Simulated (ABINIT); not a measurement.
# PbBrCl (P4/nmm): G0W0 with ABINIT, start to end, part 3 of 3

Aim: the G0W0 gap of PbBrCl (P4/nmm) on PBEsol with spin-orbit coupling, step by step.

ABINIT 10.8.3; PBEsol and many-body steps on it, plane waves. Known limits of the many-body steps: not at the basis limit; screening head approximate; coarse k mesh.

So far. Step 4 (Empty states on the mesh, 2×2×1 mesh, 288 bands): On this mesh the gap is 2.871 eV. The earlier step found 2.585 eV, so this mesh misses an edge. Step 5 (Screening, 2×2×1 mesh, 262 bands, screening to 98 eV): Local fields lower ε∞ by 13 %. On a Γ-centred mesh this coarse the value itself is usually too large, while a short band sum pulls it down.

## Step 6: Self-energy, 2×2×1 mesh, 262 bands, screening to 98 eV

The self-energy is evaluated for the states that the input lists, and the levels follow from it, in one-shot runs by the linearised quasiparticle equation.

This step: G0W0 on PBEsol with spin-orbit coupling, plane waves, norm-conserving pseudopotentials.

Input file run.abi:

```
acell 3*1.0 Angstrom
rprim 
  4.703055000000 0.000000000000 0.000000000000
  0.000000000000 4.703055000000 0.000000000000
  0.000000000000 0.000000000000 7.902407000000
ntypat 3
znucl 82 35 17
natom 6
typat 1 1 2 2 3 3
xred 
  0.500000000000 0.000000000000 0.766938000000
  0.000000000000 0.500000000000 0.233062000000
  0.000000000000 0.500000000000 0.635174000000
  0.500000000000 0.000000000000 0.364826000000
  0.000000000000 0.000000000000 0.000000000000
  0.500000000000 0.500000000000 0.000000000000
pp_dirpath "pseudos"
pseudos "Pb.upf, Br.upf, Cl.upf"
ecut 34
nspinor 2
ngkpt 2 2 1
nshiftk 1
shiftk 0 0 0
kptopt 1
chksymbreak 0
istwfk *1
occopt 1
irdwfk 1
optdriver 4
nband 262
gwcalctyp 0
ecutsigx 34
symsigma 0
nkptgw 3
kptgw 
  0.5000000000 0.5000000000 0.0000000000
  0.0000000000 0.0000000000 0.0000000000
  0.5000000000 0.0000000000 0.0000000000
bdgw 
  89 96
  89 96
  89 96
ecuteps 3.6
irdscr 1
ppmodel 1
indata_prefix "in"
outdata_prefix "out"
tmpdata_prefix "tmp"
```

Command:

```
$ OMP_NUM_THREADS=1 mpirun -n 8 abinit run.abi > log
```

Numbers of over 12 decimals in the logs are rounded to 6 here.

Log:

```text
.Version 10.8.3 of ABINIT. v10.8.2 released Aug 2026.

 Symmetries : space group P4/n m m (#129); Bravais tP (primitive tetrag.)
[... echo of the input left out ...]
== DATASET  1 ==================================================================
-   mpi_nproc: 8, omp_nthreads: 1 (-1 if OMP is not activated)

--- !DatasetInfo
iteration_state: {dtset: 1, }
dimensions: {natom: 6, nkpt: 3, mband: 262, nsppol: 1, nspinor: 2, nspden: 1, mpw: 11227, }
cutoff_energies: {ecut:  34.0, pawecutdg:  -1.0, }
electrons: {nelect:   9.20000000E+01, charge:   0.00000000E+00, occopt:   1.00000000E+00, tsmear:   1.00000000E-02, }

 SIGMA: Calculation of the GW corrections

 Based on a program developped by R.W. Godby, V. Olevano, G. Onida, and L. Reining.
 Incorporated in ABINIT by V. Olevano, G.-M. Rignanese, and M. Torrent.
.Using double precision arithmetic ; gwpc =  8

[... cell and pseudopotentials left out ...]
--------------------------------------------------------------------------------

 ==== K-mesh for the wavefunctions ====
 Number of points in the irreducible wedge :     3
[... list of points left out ...]
 Together with 16 symmetry operations and time-reversal symmetry
 yields     4 points in the full Brillouin Zone.

 ==== Q-mesh for screening function ====
 Number of points in the irreducible wedge :     3
[... list of points left out ...]
 Together with 16 symmetry operations and time-reversal symmetry
 yields     4 points in the full Brillouin Zone.

 vcoul_init : cutoff-mode = AUXILIARY_FUNCTION
 q-points for optical limit:   1
     1)      0.000010    0.000020    0.000030
 setmesh: FFT mesh size selected  =    48x   48x   80
          total number of points  =       184320

 Number of electrons calculated from density =   92.0000; Expected =   92.0000
 average of density, n =  0.077996
 r_s =    1.4519
 omega_plasma =   26.9396 [eV]

 === KS Band Gaps ===
  >>>> For spin  1
   Minimum direct gap =   3.0314 [eV], located at k-point      :   0.5000  0.0000  0.0000
   Fundamental gap    =   2.8710 [eV], Top of valence bands at :   0.5000  0.5000  0.0000
                                       Bottom of conduction at :   0.0000  0.0000  0.0000
 SIGMA fundamental parameters:
 PLASMON POLE MODEL  1
 number of plane-waves for SigmaX                11227
 number of plane-waves for SigmaC and W            385
 number of plane-waves for wavefunctions         11227
 number of bands                                   262
 number of independent spin polarizations            1
 number of spinorial components                      2
 number of k-points in IBZ                           3
 number of q-points in IBZ                           3
 number of symmetry operations                      16
 number of k-points in BZ                            4
 number of q-points in BZ                            4
 number of frequencies for dSigma/dE                 9
 frequency step for dSigma/dE [eV]                0.25
 number of omega for Sigma on real axis              0
 max omega for Sigma on real axis  [eV]           0.00
 zcut for avoiding poles [eV]                     0.10

 EPSILON^-1 parameters (SCR file):
 dimension of the eps^-1 matrix on file            385
 dimension of the eps^-1 matrix used               385
 number of plane-waves for wavefunctions         11227
 number of bands                                   262
 number of q-points in IBZ                           3
 number of frequencies                               2
 number of real frequencies                          1
 number of imag frequencies                          1

 matrix elements of self-energy operator (all in [eV])

 Perturbative Calculation

--- !SelfEnergy_ee
iteration_state: {dtset: 1, }
kpoint     : [   0.500,    0.500,    0.000, ]
spin       : 1
KS_gap     :    3.501
QP_gap     :    5.346
Delta_QP_KS:    1.845
data: !SigmaeeData |
     Band     E0 <VxcDFT>   SigX SigC(E0)      Z dSigC/dE  Sig(E)    E-E0       E
       89   2.715 -14.648 -18.990   3.257   0.789  -0.268 -15.504  -0.856   1.859
       90   2.715 -14.648 -18.990   3.258   0.789  -0.268 -15.503  -0.856   1.859
       91   2.715 -14.648 -18.990   3.257   0.789  -0.268 -15.504  -0.856   1.858
       92   2.715 -14.648 -18.990   3.258   0.789  -0.268 -15.504  -0.856   1.859
       93   6.216 -12.726  -8.726  -2.783   0.812  -0.231 -11.737   0.989   7.204
       94   6.216 -12.726  -8.726  -2.784   0.812  -0.231 -11.737   0.989   7.204
       95   6.216 -12.726  -8.726  -2.784   0.812  -0.231 -11.738   0.988   7.204
       96   6.216 -12.726  -8.726  -2.784   0.812  -0.231 -11.738   0.988   7.204

--- !SelfEnergy_ee
iteration_state: {dtset: 1, }
kpoint     : [   0.000,    0.000,    0.000, ]
spin       : 1
KS_gap     :    3.188
QP_gap     :    5.022
Delta_QP_KS:    1.834
data: !SigmaeeData |
     Band     E0 <VxcDFT>   SigX SigC(E0)      Z dSigC/dE  Sig(E)    E-E0       E
       89   2.371 -13.842 -18.382   3.232   0.791  -0.264 -14.877  -1.035   1.336
       90   2.371 -13.842 -18.382   3.232   0.791  -0.264 -14.877  -1.035   1.336
[...]
--- !SelfEnergy_ee
iteration_state: {dtset: 1, }
kpoint     : [   0.500,    0.000,    0.000, ]
spin       : 1
KS_gap     :    3.031
QP_gap     :    4.718
Delta_QP_KS:    1.687
data: !SigmaeeData |
     Band     E0 <VxcDFT>   SigX SigC(E0)      Z dSigC/dE  Sig(E)    E-E0       E
[...]
92   2.575 -14.557 -18.678   3.211   0.788  -0.270 -15.274  -0.717   1.858
       93   5.606 -12.063  -8.130  -2.741   0.813  -0.229 -11.094   0.970   6.576
       94   5.606 -12.063  -8.130  -2.743   0.813  -0.229 -11.095   0.969   6.575
       95   5.606 -12.063  -8.130  -2.742   0.813  -0.229 -11.094   0.969   6.575
       96   5.606 -12.063  -8.130  -2.741   0.813  -0.229 -11.094   0.969   6.575

 New Fermi energy :        1.644471E-01 Ha ,    4.474833E+00 eV

 === QP Band Gaps ===
  >>>> For spin  1
   Minimum direct gap =   4.7181 [eV], located at k-point      :   0.5000  0.0000  0.0000
   Fundamental gap    =   4.6345 [eV], Top of valence bands at :   0.5000  0.5000  0.0000
                                       Bottom of conduction at :   0.0000  0.0000  0.0000

== END DATASET(S) ==============================================================
================================================================================

 -outvars: echo values of variables after computation  --------
           etotal      0.0000000000E+00
            nband         262
             nkpt           3
          spgroup         129
 [... the other variables as echoed above ...]

 Calculation completed.
```

The job ended after 66 s (8 MPI ranks of Arm Neoverse V1, shared host; peak memory 4.4 GiB; 8.8 min of CPU time).

Numbers from this step:

- G0W0 gap on the points computed: 4.634 eV
- starting gap on the mesh: 2.871 eV
- k of the valence top: 0.5, 0.5, 0
- k of the conduction bottom: 0, 0, 0
- Z at the valence top: 0.789
- Z at the conduction bottom: 0.812
- least direct G0W0 gap on the computed points: 4.717 eV

The gap on the mesh goes from 2.87 eV to 4.63 eV, a correction of +1.76 eV. The start differs from the 2.58 eV found before because the two sample other k points.

Limits: finite bands, cutoff and mesh; screening head approximate; coarse k mesh. v1 is the top filled band, c1 the lowest empty one. The levels before and after the correction (eV, zero at the valence-band top of each column):

```csv
,conduction bottom,valence top
Kohn-Sham,2.87,0.00
G0W0,4.63,0.00
```

```csv
,level,energy (eV)
Kohn-Sham,(0.5 0.5 0) v3-v1,0.000
Kohn-Sham,(0.5 0.5 0) c1-c3,3.501
Kohn-Sham,Γ v3,-0.344
Kohn-Sham,Γ v2-v1,-0.318
Kohn-Sham,Γ c1-c2,2.871
Kohn-Sham,Γ c3,3.430
G0W0,(0.5 0.5 0) v3-v1,0.000
G0W0,(0.5 0.5 0) c1-c3,5.345
G0W0,Γ v3,-0.523
G0W0,Γ v2-v1,-0.388
G0W0,Γ c1-c2,4.634
G0W0,Γ c3,5.241
```

## Step 7: Where the time went

Times are wall times on 8 MPI ranks of Arm Neoverse V1, shared host, good to a factor of about two.

```csv
step,time,share,memory (GiB)
ground state,9.9 min,31 %,1.4
bands along the symmetry lines,9.2 min,29 %,2.2
empty states on the mesh,10 min,33 %,1.1
screening,71 s,4 %,6.1
self-energy,66 s,3 %,4.4
```

## Step 8: What came out

| Quantity | Value |
| --- | --- |
| PBEsol gap | 2.58 eV, indirect |
| G0W0 gap on the mesh | 4.63 eV |
| G0W0 gap over the zone (rigid shift) | 4.35 eV |
| GW settings | 2×2×1 mesh, 262 bands, screening to 98 eV, Godby-Needs plasmon pole |
| known limits | not at the basis limit; screening head approximate; coarse k mesh |

In words: G0W0 moves the gap on the mesh from 2.87 eV to 4.63 eV (+1.76 eV), with Z of 0.79 and 0.81 at the edges. The mesh misses the band edges by 0.29 eV in all; a rigid shift gives 4.35 eV for the zone. Local fields lower the RPA ε∞ on this mesh from 7.35 to 6.36; a Γ-centred mesh this coarse tends to raise both, most where the direct gap is narrow, while a short band sum lowers them. Bands and cutoff are finite, so the gap is not at the basis limit. The miss can reach some tenths of an eV and take either sign; the mesh is an error of its own. A denser mesh or path gives a starting gap of 2.58 eV: the GW mesh misses a band edge, so its gaps are not the fundamental one. The 2×2×1 mesh is coarse for this cell, which bears on the long-range parts of exchange and screening. The long-wavelength limit of the screening leaves out the non-local commutator, which shifts ε∞.

[Paths, hosts, dates, memory and timing lines, banners, echoed tables and standing remarks are left out of the program output.]

[Logs are printed without paths, hosts, clocks, repeated set-up lines and the standing remarks that a program may print on its own settings, such as how far it seeks lower states.]

[Runs of the session that timed out or met a known fault of the program may be left out.]

[Hosts, paths, dates, database ids (printed as entryN), source tags and the programs' standing remarks are cut or masked in the printed files.]

[G0W0 gaps are taken among the corrected bands and points alone; a level outside them can change the order at an edge.]

[Where the unnamed code stands beside ABINIT at settings called matched, ABINIT's density can come from a denser mesh and the files from another edition; pairs whose starting gaps differed by over 0.03 eV were left out, so agreement reads better than it is.]
